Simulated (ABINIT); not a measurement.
Two runs on SiO2 (Stishovite).

The structure is tetragonal, space group P4_2/mnm (No. 136). Conventional cell: a = 4.177 Å, b = 4.177 Å, c = 2.665 Å, α = 90.00°, β = 90.00°, γ = 90.00°. Nearest to Si lie 6 O at 1.76 to 1.81 Å. Nearest to O lie 3 Si at 1.76 to 1.81 Å. Farther neighbours and most contacts between anions are not listed.

```xyz
6
Lattice="4.1773 0.0000 0.0000 0.0000 4.1773 0.0000 0.0000 0.0000 2.6652" Properties=species:S:1:pos:R:3 pbc="T T T"
Si    0.0000    0.0000    0.0000
Si    2.0887    2.0887    1.3326
O     1.2778    1.2778    0.0000
O     0.8108    3.3665    1.3326
O     2.8995    2.8995    0.0000
O     3.3665    0.8108    1.3326
```

The cell and positions come from the Crystallography Open Database and are kept as given unless a step says otherwise.

The first (ABINIT, G0W0 on LDA, norm-conserving files, 4×4×4 mesh, 156 bands, screening to 179.6 eV, Godby-Needs plasmon pole) moved the gap on the mesh from 5.66 eV to 8.19 eV.

What gap does the second give (ABINIT, evGW0 on LDA, norm-conserving files, 4×4×4 mesh, 156 bands, screening to 179.6 eV, Godby-Needs plasmon pole, carried to self-consistency)?

8.54 eV, that is +0.36 eV from the first. Updating the levels in G widens the gap a little.

The 4×4×4 mesh is coarse for this cell, which bears on the long-range parts of exchange and screening.

Wall times in the study that this comes from, which may hold more runs than are used here (ABINIT, LDA, SiO2, 6 atoms, cutoff 36 Ha), all on 4 MPI ranks of Arm Neoverse V1, shared host:

| run | k-mesh | bands | screening cutoff | frequencies | runs | wall time |
| --- | --- | --- | --- | --- | --- | --- |
| SCF | 6×6×8 | – | – | – | 1 | 36 s |
| states at fixed density | 4×4×4 | 164 | – | – | 1 | 2.3 min |
| screening | 4×4×4 | 156 | 6.6 Ha | plasmon pole | 1 | 2.7 min |
| G0W0 self-energy | 4×4×4 | 156 | 6.6 Ha | plasmon pole | 1 | 72 s |
| evGW0 self-energy, one cycle | 4×4×4 | 156 | 6.6 Ha | plasmon pole | 3 | 22 min each |

Each time is that of one step. Some steps read the files of earlier runs, which need not all be listed here.

[Paths, hosts, dates, memory and timing lines, banners, echoed tables and standing remarks are left out of the program output.]

[Logs are printed without paths, hosts, clocks, repeated set-up lines and the standing remarks that a program may print on its own settings, such as how far it seeks lower states.]

[Runs of the session that timed out or met a known fault of the program may be left out.]

[Hosts, paths, dates, database ids (printed as entryN), source tags and the programs' standing remarks are cut or masked in the printed files.]

[G0W0 gaps are taken among the corrected bands and points alone; a level outside them can change the order at an edge.]

[Where the unnamed code stands beside ABINIT at settings called matched, ABINIT's density can come from a denser mesh and the files from another edition; pairs whose starting gaps differed by over 0.03 eV were left out, so agreement reads better than it is.]
